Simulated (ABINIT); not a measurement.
Two runs on KF (Pm-3m).

It takes space group Pm-3m (No. 221, cubic). Conventional cell: a = 3.259 Å, b = 3.259 Å, c = 3.259 Å, α = 90.00°, β = 90.00°, γ = 90.00°. Nearest to K lie 8 F at 2.82 Å. Nearest to F lie 8 K at 2.82 Å. Farther neighbours and most contacts between anions are not listed.

```xyz
2
Lattice="3.2590 0.0000 0.0000 0.0000 3.2590 0.0000 0.0000 0.0000 3.2590" Properties=species:S:1:pos:R:3 pbc="T T T"
K     0.0000    0.0000    0.0000
F     1.6295    1.6295    1.6295
```

The cell and positions are those that the Materials Project relaxed with its own functionals (PBE, PBE+U or r2SCAN), kept fixed. This is not the form that KF usually takes at ambient conditions.

The first (ABINIT, G0W0 on LDA, norm-conserving files, 4×4×4 mesh, 27 bands, screening to 87.1 eV, Godby-Needs plasmon pole) moved the gap on the mesh from 5.94 eV to 10.09 eV.

**Question.** What gap does the second give (ABINIT, QSGW on LDA, norm-conserving files, 4×4×4 mesh, 27 bands, screening to 87.1 eV, Godby-Needs plasmon pole, carried to self-consistency)?

11.80 eV, that is +1.71 eV from the first. Updating levels and orbitals weakens the screening, and without vertex terms the gap overshoots.

The 4×4×4 mesh is coarse for this cell, which bears on the long-range parts of exchange and screening.

In the updated screening the q = 0 part is built from Kohn-Sham bands under a rigid shift, the other q from the quasiparticle levels.

Wall times in the study that this comes from, which may hold more runs than are used here (ABINIT, LDA, KF, 2 atoms, cutoff 36 Ha), all on 4 MPI ranks of Arm Neoverse V1, shared host:

| run | k-mesh | bands | screening cutoff | frequencies | runs | wall time |
| --- | --- | --- | --- | --- | --- | --- |
| SCF | 6×6×6 | – | – | – | 1 | 7 s |
| states at fixed density | 4×4×4 | 31 | – | – | 1 | 5.7 s |
| screening | 4×4×4 | 27 | 3.2 Ha | plasmon pole | 1 | 5.5 s |
| G0W0 self-energy | 4×4×4 | 27 | 3.2 Ha | plasmon pole | 1 | 3.2 s |
| QSGW self-energy, one cycle | 4×4×4 | 27 | 3.2 Ha | plasmon pole | 8 | 33 to 37 s each |
| screening, one cycle | 4×4×4 | 27 | 3.2 Ha | plasmon pole | 14 | 2.7 to 5.1 s each |

Each time is that of one step. Some steps read the files of earlier runs, which need not all be listed here.

[Paths, hosts, dates, memory and timing lines, banners, echoed tables and standing remarks are left out of the program output.]

[Logs are printed without paths, hosts, clocks, repeated set-up lines and the standing remarks that a program may print on its own settings, such as how far it seeks lower states.]

[Runs of the session that timed out or met a known fault of the program may be left out.]

[Hosts, paths, dates, database ids (printed as entryN), source tags and the programs' standing remarks are cut or masked in the printed files.]

[G0W0 gaps are taken among the corrected bands and points alone; a level outside them can change the order at an edge.]

[Where the unnamed code stands beside ABINIT at settings called matched, ABINIT's density can come from a denser mesh and the files from another edition; pairs whose starting gaps differed by over 0.03 eV were left out, so agreement reads better than it is.]
